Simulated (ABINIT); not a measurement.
# Na2H6Pt (Fm-3m): G0W0 with and without spin-orbit coupling

Is the spin-orbit change of the gap of Na2H6Pt (Fm-3m) the same in DFT and in GW?

Program: ABINIT 10.8.3. Level of theory: PBEsol and many-body steps on it, plane waves. Results are calculated unless marked as measured.

## Step 1: The starting structure

The structure is cubic, space group Fm-3m (No. 225). The conventional cell has a = 7.259 Å, b = 7.259 Å, c = 7.259 Å, α = 90.00°, β = 90.00°, γ = 90.00°. Na has 12 H at 2.57 Å nearest. Nearest to H lie 1 Pt at 1.64 Å and 4 H at 2.32 Å and 4 Na at 2.57 Å. Nearest to Pt lie 6 H at 1.64 Å. Farther neighbours are not listed.

The cell and positions are those that the Materials Project relaxed with its own functionals (PBE, PBE+U or r2SCAN), kept fixed. Spin-orbit coupling is left out unless a step names it.

## Step 2: Empty states on the mesh, 2×2×2 mesh, 73 bands

This step: ABINIT 10.8.3; DFT, PBEsol, plane waves, norm-conserving pseudopotentials.

The sums over transitions need many empty states on a uniform mesh; this step solves for them.

run.abi

```
acell 3*1.0 Angstrom
rprim 
  0.000000000000 3.629315950000 3.629315950000
  3.629315950000 0.000000000000 3.629315950000
  3.629315950000 3.629315950000 0.000000000000
ntypat 3
znucl 11 1 78
natom 9
typat 1 1 2 2 2 2 2 2 3
xred 
  0.750000000000 0.750000000000 0.750000000000
  0.250000000000 0.250000000000 0.250000000000
  0.774464350000 0.774464350000 0.225535650000
  0.225535650000 0.774464350000 0.225535650000
  0.774464350000 0.225535650000 0.225535650000
  0.225535650000 0.225535650000 0.774464350000
  0.774464350000 0.225535650000 0.774464350000
  0.225535650000 0.774464350000 0.774464350000
  0.000000000000 0.000000000000 0.000000000000
pp_dirpath "pseudos"
pseudos "Na.upf, H.upf, Pt.upf"
ecut 38
ngkpt 2 2 2
nshiftk 1
shiftk 0 0 0
kptopt 1
chksymbreak 0
iscf -2
irdden 1
istwfk *1
nband 73
nbdbuf 6
tolwfr 1e-09
nstep 60
prtvol 0
indata_prefix "in"
outdata_prefix "out"
tmpdata_prefix "tmp"
```

On the command line:

```sh
> OMP_NUM_THREADS=1 mpirun -n 4 abinit run.abi > log
```

Numbers of over 12 decimals in the logs are rounded to 6 here.

Log:

```text
.Version 10.8.3 of ABINIT. v10.8.2 released Aug 2026.

 Symmetries : space group Fm -3 m (#225); Bravais cF (face-center cubic)
[... echo of the input left out ...]
== DATASET  1 ==================================================================
-   mpi_nproc: 4, omp_nthreads: 1 (-1 if OMP is not activated)
-    --> not optimal distribution: autoparal keyword recommended in input file <--

--- !DatasetInfo
iteration_state: {dtset: 1, }
dimensions: {natom: 9, nkpt: 3, mband: 73, nsppol: 1, nspinor: 1, nspden: 1, mpw: 7239, }
cutoff_energies: {ecut:  38.0, pawecutdg:  -1.0, }
[...]
1.09250    1.09250    1.09250    1.10435    1.10435    1.10435    1.12966    1.12966
   1.17100    1.17100    1.17100    1.18460    1.18460    1.18460    1.21555    1.21555
   1.21555
 prteigrs : prtvol=0 or 1, do not print more k-points.

== END DATASET(S) ==============================================================
================================================================================

 -outvars: echo values of variables after computation  --------
            nband          73
             nkpt           3
          spgroup         225
 [... the other variables as echoed above ...]

 Calculation completed.
```

Elapsed: 29 s, on 4 MPI ranks of Arm Neoverse N1, shared host; peak memory 0.33 GiB; 2 min of CPU time.

Numbers from this step:

| Property | Result |
| --- | --- |
| gap | 3.477 eV |
| k of the valence top | 0.5, 0, 0 |
| k of the conduction bottom | 0.5, 0.5, 0 |
| least direct gap | 4.230 eV |
| k points computed | 3 |
| lowest point of the top converged band, above the valence top | 31.49 eV |

On this mesh the gap is 3.477 eV.

The density comes from a self-consistent run that is not shown.

## Step 3: Screening, 2×2×2 mesh, 67 bands, screening to 98 eV

The RPA dielectric matrix is built and inverted for each q.

This step: RPA screening on PBEsol, plane waves, norm-conserving pseudopotentials.

run.abi: that of step 2 with these lines changed.

```diff
@@ -27,10 +27,11 @@
 chksymbreak 0
-iscf -2
-irdden 1
 istwfk *1
-nband 73
-nbdbuf 6
-tolwfr 1e-09
-nstep 60
-prtvol 0
+occopt 1
+irdwfk 1
+optdriver 3
+nband 67
+ecuteps 3.6
+inclvkb 0
+awtr 1
+symchi 1
 indata_prefix "in"
```

Log:

```text
.Version 10.8.3 of ABINIT. v10.8.2 released Aug 2026.

 Symmetries : space group Fm -3 m (#225); Bravais cF (face-center cubic)
[... echo of the input left out ...]
== DATASET  1 ==================================================================
-   mpi_nproc: 4, omp_nthreads: 1 (-1 if OMP is not activated)

--- !DatasetInfo
iteration_state: {dtset: 1, }
dimensions: {natom: 9, nkpt: 3, mband: 67, nsppol: 1, nspinor: 1, nspden: 1, mpw: 7239, }
cutoff_energies: {ecut:  38.0, pawecutdg:  -1.0, }
electrons: {nelect:   4.20000000E+01, charge:   0.00000000E+00, occopt:   1.00000000E+00, tsmear:   1.00000000E-02, }

 SCREENING: Calculation of the susceptibility and dielectric matrices

 Based on a program developped by R.W. Godby, V. Olevano, G. Onida, and L. Reining.
 Incorporated in ABINIT by V. Olevano, G.-M. Rignanese, and M. Torrent.
.Using double precision arithmetic ; gwpc =  8

[... cell and pseudopotentials left out ...]
--------------------------------------------------------------------------------

 ==== K-mesh for the wavefunctions ====
 Number of points in the irreducible wedge :     3
[... list of points left out ...]
 Together with 48 symmetry operations and time-reversal symmetry
 yields     8 points in the full Brillouin Zone.

 ==== Q-mesh for the screening function ====
 Number of points in the irreducible wedge :     3
[... list of points left out ...]
 Together with 48 symmetry operations and time-reversal symmetry
 yields     8 points in the full Brillouin Zone.

 setmesh: FFT mesh size selected  =    36x   36x   36
          total number of points  =        46656

 vcoul_init : cutoff-mode = AUXILIARY_FUNCTION
 q-points for optical limit:   1
     1)      0.000010    0.000020    0.000030

- screening: taking advantage of time-reversal symmetry
- Maximum band index for partially occupied states nbvw = 21
- Remaining bands to be divided among processors   nbcw = 46
- Number of bands treated by each node ~11

 Number of electrons calculated from density =   42.0000; Expected =   42.0000
 average of density, n =  0.065095
 r_s =    1.5421
 omega_plasma =   24.6110 [eV]

 calculating chi0 at frequencies [eV] :
  1    0.000000E+00    0.000000E+00
  2    0.000000E+00    2.461103E+01

--------------------------------------------------------------------------------
  q-point number  1        q = ( 0.000000, 0.000000, 0.000000) [r.l.u.]
--------------------------------------------------------------------------------
[... chi0 elements left out ...]
 For q-point:  0.000010 0.000020 0.000030
  dielectric constant =   3.8704
  dielectric constant without local fields =   4.7790

  Average fulfillment of the sum rule on Im[epsilon] for q-point    1 :     35.48  [%]
[... wings left out ...]
  q-point number  2        q = ( 0.500000, 0.000000, 0.000000) [r.l.u.]
--------------------------------------------------------------------------------
[... chi0 elements left out ...]
  Average fulfillment of the sum rule on Im[epsilon] for q-point    2 :     42.59  [%]

 [... 1 further q-points ...]
```

Run time: 8.2 s. Hardware: 4 MPI ranks; peak memory 0.69 GiB.

This step gave:

| Property | Result |
| --- | --- |
| ε∞ with local fields, on this mesh, along the program's q direction | 3.870 |
| the same without local fields | 4.779 |
| plasma frequency | 24.61 eV |
| plane waves in the screening matrix | 181 |

Local fields lower ε∞ by 19 %. On a Γ-centred mesh this coarse the value itself is usually too large, while a short band sum pulls it down.

## Step 4: Scalar-relativistic

The self-energy is evaluated for the states that the input lists, and the levels follow from it, in one-shot runs by the linearised quasiparticle equation.

This step: G0W0 on PBEsol, plane waves, norm-conserving pseudopotentials.

run.abi: that of step 3 with these lines changed.

```diff
@@ -30,8 +30,19 @@
 irdwfk 1
-optdriver 3
+optdriver 4
 nband 67
+gwcalctyp 0
+ecutsigx 38
+symsigma 1
+nkptgw 3
+kptgw 
+  0.5000000000 0.0000000000 0.0000000000
+  0.5000000000 0.5000000000 0.0000000000
+  0.0000000000 0.0000000000 0.0000000000
+bdgw 
+  20 23
+  20 23
+  19 24
 ecuteps 3.6
-inclvkb 0
-awtr 1
-symchi 1
+irdscr 1
+ppmodel 1
 indata_prefix "in"
```

Log:

```text
.Version 10.8.3 of ABINIT. v10.8.2 released Aug 2026.

 Symmetries : space group Fm -3 m (#225); Bravais cF (face-center cubic)
[... echo of the input left out ...]
== DATASET  1 ==================================================================
-   mpi_nproc: 4, omp_nthreads: 1 (-1 if OMP is not activated)

--- !DatasetInfo
iteration_state: {dtset: 1, }
dimensions: {natom: 9, nkpt: 3, mband: 67, nsppol: 1, nspinor: 1, nspden: 1, mpw: 7239, }
cutoff_energies: {ecut:  38.0, pawecutdg:  -1.0, }
electrons: {nelect:   4.20000000E+01, charge:   0.00000000E+00, occopt:   1.00000000E+00, tsmear:   1.00000000E-02, }

 SIGMA: Calculation of the GW corrections

 Based on a program developped by R.W. Godby, V. Olevano, G. Onida, and L. Reining.
 Incorporated in ABINIT by V. Olevano, G.-M. Rignanese, and M. Torrent.
.Using double precision arithmetic ; gwpc =  8

[... cell and pseudopotentials left out ...]
--------------------------------------------------------------------------------

 ==== K-mesh for the wavefunctions ====
 Number of points in the irreducible wedge :     3
[... list of points left out ...]
 Together with 48 symmetry operations and time-reversal symmetry
 yields     8 points in the full Brillouin Zone.

 ==== Q-mesh for screening function ====
 Number of points in the irreducible wedge :     3
[... list of points left out ...]
 Together with 48 symmetry operations and time-reversal symmetry
 yields     8 points in the full Brillouin Zone.

 vcoul_init : cutoff-mode = AUXILIARY_FUNCTION
 q-points for optical limit:   1
     1)      0.000010    0.000020    0.000030
 setmesh: FFT mesh size selected  =    54x   54x   54
          total number of points  =       157464

 Number of electrons calculated from density =   42.0000; Expected =   42.0000
 average of density, n =  0.065095
 r_s =    1.5421
 omega_plasma =   24.6110 [eV]

 === KS Band Gaps ===
  >>>> For spin  1
   Minimum direct gap =   4.2302 [eV], located at k-point      :   0.5000  0.5000  0.0000
   Fundamental gap    =   3.4770 [eV], Top of valence bands at :   0.5000  0.0000  0.0000
                                       Bottom of conduction at :   0.5000  0.5000  0.0000
 SIGMA fundamental parameters:
 PLASMON POLE MODEL  1
 number of plane-waves for SigmaX                 7239
 number of plane-waves for SigmaC and W            181
 number of plane-waves for wavefunctions          7239
 number of bands                                    67
 number of independent spin polarizations            1
 number of spinorial components                      1
 number of k-points in IBZ                           3
 number of q-points in IBZ                           3
 number of symmetry operations                      48
 number of k-points in BZ                            8
 number of q-points in BZ                            8
 number of frequencies for dSigma/dE                 9
 frequency step for dSigma/dE [eV]                0.25
 number of omega for Sigma on real axis              0
 max omega for Sigma on real axis  [eV]           0.00
 zcut for avoiding poles [eV]                     0.10

 EPSILON^-1 parameters (SCR file):
 dimension of the eps^-1 matrix on file            181
 dimension of the eps^-1 matrix used               181
 number of plane-waves for wavefunctions          7239
 number of bands                                    67
 number of q-points in IBZ                           3
 number of frequencies                               2
 number of real frequencies                          1
 number of imag frequencies                          1

 matrix elements of self-energy operator (all in [eV])

 Perturbative Calculation

--- !SelfEnergy_ee
iteration_state: {dtset: 1, }
kpoint     : [   0.500,    0.000,    0.000, ]
spin       : 1
KS_gap     :    5.764
QP_gap     :    8.137
Delta_QP_KS:    2.373
data: !SigmaeeData |
     Band     E0 <VxcDFT>   SigX SigC(E0)      Z dSigC/dE  Sig(E)    E-E0       E
       20   0.376 -12.057 -15.082   2.212   0.819  -0.220 -12.723  -0.666  -0.290
       21   0.376 -12.057 -15.082   2.212   0.819  -0.220 -12.723  -0.666  -0.290
       22   6.140 -13.082  -8.609  -2.431   0.835  -0.197 -11.375   1.706   7.847
       23   6.140 -13.082  -8.609  -2.431   0.835  -0.197 -11.375   1.706   7.847

--- !SelfEnergy_ee
iteration_state: {dtset: 1, }
kpoint     : [   0.500,    0.500,    0.000, ]
spin       : 1
KS_gap     :    4.230
QP_gap     :    6.454
Delta_QP_KS:    2.224
data: !SigmaeeData |
     Band     E0 <VxcDFT>   SigX SigC(E0)      Z dSigC/dE  Sig(E)    E-E0       E
       20  -0.377 -11.502 -14.676   2.222   0.818  -0.223 -12.280  -0.778  -1.155
       21  -0.377 -11.502 -14.676   2.222   0.818  -0.223 -12.280  -0.778  -1.155
[...]
--- !SelfEnergy_ee
iteration_state: {dtset: 1, }
kpoint     : [   0.000,    0.000,    0.000, ]
spin       : 1
KS_gap     :    6.027
QP_gap     :    8.137
Delta_QP_KS:    2.110
data: !SigmaeeData |
     Band     E0 <VxcDFT>   SigX SigC(E0)      Z dSigC/dE  Sig(E)    E-E0       E
[...]
22   6.208  -9.104  -4.455  -2.988   0.848  -0.179  -7.696   1.408   7.616
       23   7.740 -14.734  -9.766  -2.534   0.818  -0.223 -12.744   1.990   9.730
       24   7.740 -14.734  -9.766  -2.534   0.818  -0.223 -12.744   1.990   9.730

 New Fermi energy :        9.204053E-02 Ha ,    2.504550E+00 eV

 === QP Band Gaps ===
  >>>> For spin  1
   Minimum direct gap =   6.4544 [eV], located at k-point      :   0.5000  0.5000  0.0000
   Fundamental gap    =   5.5892 [eV], Top of valence bands at :   0.5000  0.0000  0.0000
                                       Bottom of conduction at :   0.5000  0.5000  0.0000

== END DATASET(S) ==============================================================
================================================================================

 -outvars: echo values of variables after computation  --------
           etotal      0.0000000000E+00
            nband          67
             nkpt           3
          spgroup         225
 [... the other variables as echoed above ...]

 Calculation completed.
```

Run time: 9.5 s. Hardware: 4 MPI ranks; peak memory 0.96 GiB; 37 s of CPU time.

Numbers from this step:

| Property | Result |
| --- | --- |
| G0W0 gap on the points computed | 5.589 eV |
| starting gap on the mesh | 3.477 eV |
| k of the valence top | 0.5, 0, 0 |
| k of the conduction bottom | 0.5, 0.5, 0 |
| Z at the valence top | 0.819 |
| Z at the conduction bottom | 0.839 |
| least direct G0W0 gap on the computed points | 6.454 eV |

The gap on the mesh goes from 3.48 eV to 5.59 eV, a correction of +2.11 eV.

## Step 5: Empty states on the mesh, 2×2×2 mesh, 146 bands

This step: DFT, PBEsol with spin-orbit coupling, plane waves, norm-conserving pseudopotentials.

run.abi: that of step 4 with these lines changed.

```diff
@@ -22,2 +22,3 @@
 ecut 38
+nspinor 2
 ngkpt 2 2 2
@@ -27,22 +28,10 @@
 chksymbreak 0
+iscf -2
+irdden 1
 istwfk *1
-occopt 1
-irdwfk 1
-optdriver 4
-nband 67
-gwcalctyp 0
-ecutsigx 38
-symsigma 1
-nkptgw 3
-kptgw 
-  0.5000000000 0.0000000000 0.0000000000
-  0.5000000000 0.5000000000 0.0000000000
-  0.0000000000 0.0000000000 0.0000000000
-bdgw 
-  20 23
-  20 23
-  19 24
-ecuteps 3.6
-irdscr 1
-ppmodel 1
+nband 146
+nbdbuf 12
+tolwfr 1e-09
+nstep 60
+prtvol 0
 indata_prefix "in"
```

Log:

```text
.Version 10.8.3 of ABINIT. v10.8.2 released Aug 2026.

 Symmetries : space group Fm -3 m (#225); Bravais cF (face-center cubic)
[... echo of the input left out ...]
== DATASET  1 ==================================================================
-   mpi_nproc: 4, omp_nthreads: 1 (-1 if OMP is not activated)
-    --> not optimal distribution: autoparal keyword recommended in input file <--

--- !DatasetInfo
iteration_state: {dtset: 1, }
dimensions: {natom: 9, nkpt: 3, mband: 146, nsppol: 1, nspinor: 2, nspden: 1, mpw: 7239, }
cutoff_energies: {ecut:  38.0, pawecutdg:  -1.0, }
[...]
1.15581    1.15581    1.18058    1.18058    1.18058    1.18058    1.18441    1.18441
   1.18506    1.18506    1.18506    1.18506    1.21351    1.21351    1.21351    1.21351
   1.22314    1.22314
 prteigrs : prtvol=0 or 1, do not print more k-points.

== END DATASET(S) ==============================================================
================================================================================

 -outvars: echo values of variables after computation  --------
            nband         146
             nkpt           3
          spgroup         225
 [... the other variables as echoed above ...]

 Calculation completed.
```

It took 3.2 min on 4 MPI ranks; peak memory 0.43 GiB; 13 min of CPU time.

This step gave:

| Property | Result |
| --- | --- |
| gap | 3.280 eV |
| k of the valence top | 0.5, 0, 0 |
| k of the conduction bottom | 0.5, 0.5, 0 |
| least direct gap | 4.073 eV |
| k points computed | 3 |
| lowest point of the top converged band, above the valence top | 31.51 eV |

On this mesh the gap is 3.280 eV.

The density comes from a self-consistent run that is not shown, made with spin-orbit coupling and fully relativistic files.

## Step 6: Screening, 2×2×2 mesh, 134 bands, screening to 98 eV

This step: RPA screening on PBEsol with spin-orbit coupling, plane waves, norm-conserving pseudopotentials.

run.abi: that of step 5 with these lines changed.

```diff
@@ -28,10 +28,11 @@
 chksymbreak 0
-iscf -2
-irdden 1
 istwfk *1
-nband 146
-nbdbuf 12
-tolwfr 1e-09
-nstep 60
-prtvol 0
+occopt 1
+irdwfk 1
+optdriver 3
+nband 134
+ecuteps 3.6
+inclvkb 0
+awtr 1
+symchi 1
 indata_prefix "in"
```

Log:

```text
.Version 10.8.3 of ABINIT. v10.8.2 released Aug 2026.

 Symmetries : space group Fm -3 m (#225); Bravais cF (face-center cubic)
[... echo of the input left out ...]
== DATASET  1 ==================================================================
-   mpi_nproc: 4, omp_nthreads: 1 (-1 if OMP is not activated)

--- !DatasetInfo
iteration_state: {dtset: 1, }
dimensions: {natom: 9, nkpt: 3, mband: 134, nsppol: 1, nspinor: 2, nspden: 1, mpw: 7239, }
cutoff_energies: {ecut:  38.0, pawecutdg:  -1.0, }
electrons: {nelect:   4.20000000E+01, charge:   0.00000000E+00, occopt:   1.00000000E+00, tsmear:   1.00000000E-02, }

 SCREENING: Calculation of the susceptibility and dielectric matrices

 Based on a program developped by R.W. Godby, V. Olevano, G. Onida, and L. Reining.
 Incorporated in ABINIT by V. Olevano, G.-M. Rignanese, and M. Torrent.
.Using double precision arithmetic ; gwpc =  8

[... cell and pseudopotentials left out ...]
--------------------------------------------------------------------------------

 ==== K-mesh for the wavefunctions ====
 Number of points in the irreducible wedge :     3
[... list of points left out ...]
 Together with 48 symmetry operations and time-reversal symmetry
 yields     8 points in the full Brillouin Zone.

 ==== Q-mesh for the screening function ====
 Number of points in the irreducible wedge :     3
[... list of points left out ...]
 Together with 48 symmetry operations and time-reversal symmetry
 yields     8 points in the full Brillouin Zone.

 setmesh: FFT mesh size selected  =    36x   36x   36
          total number of points  =        46656

 vcoul_init : cutoff-mode = AUXILIARY_FUNCTION
 q-points for optical limit:   1
     1)      0.000010    0.000020    0.000030

- screening: taking advantage of time-reversal symmetry
- Maximum band index for partially occupied states nbvw = 42
- Remaining bands to be divided among processors   nbcw = 92
- Number of bands treated by each node ~23

 Number of electrons calculated from density =   42.0000; Expected =   42.0000
 average of density, n =  0.065095
 r_s =    1.5421
 omega_plasma =   24.6110 [eV]

 calculating chi0 at frequencies [eV] :
  1    0.000000E+00    0.000000E+00
  2    0.000000E+00    2.461103E+01

--------------------------------------------------------------------------------
  q-point number  1        q = ( 0.000000, 0.000000, 0.000000) [r.l.u.]
--------------------------------------------------------------------------------
[... chi0 elements left out ...]
 For q-point:  0.000010 0.000020 0.000030
  dielectric constant =   3.8481
  dielectric constant without local fields =   4.7327

  Average fulfillment of the sum rule on Im[epsilon] for q-point    1 :     35.53  [%]
[... wings left out ...]
  q-point number  2        q = ( 0.500000, 0.000000, 0.000000) [r.l.u.]
--------------------------------------------------------------------------------
[... chi0 elements left out ...]
  Average fulfillment of the sum rule on Im[epsilon] for q-point    2 :     42.64  [%]

 [... 1 further q-points ...]
```

It took 47 s on 4 MPI ranks; peak memory 1.6 GiB.

Numbers from this step:

- ε∞ with local fields, on this mesh, along the program's q direction: 3.848
- the same without local fields: 4.733
- plasma frequency: 24.61 eV
- plane waves in the screening matrix: 181

(Part 1 of 2 ends here.)

[Paths, hosts, dates, memory and timing lines, banners, echoed tables and standing remarks are left out of the program output.]

[Logs are printed without paths, hosts, clocks, repeated set-up lines and the standing remarks that a program may print on its own settings, such as how far it seeks lower states.]

[Runs of the session that timed out or met a known fault of the program may be left out.]

[Hosts, paths, dates, database ids (printed as entryN), source tags and the programs' standing remarks are cut or masked in the printed files.]

[G0W0 gaps are taken among the corrected bands and points alone; a level outside them can change the order at an edge.]

[Where the unnamed code stands beside ABINIT at settings called matched, ABINIT's density can come from a denser mesh and the files from another edition; pairs whose starting gaps differed by over 0.03 eV were left out, so agreement reads better than it is.]
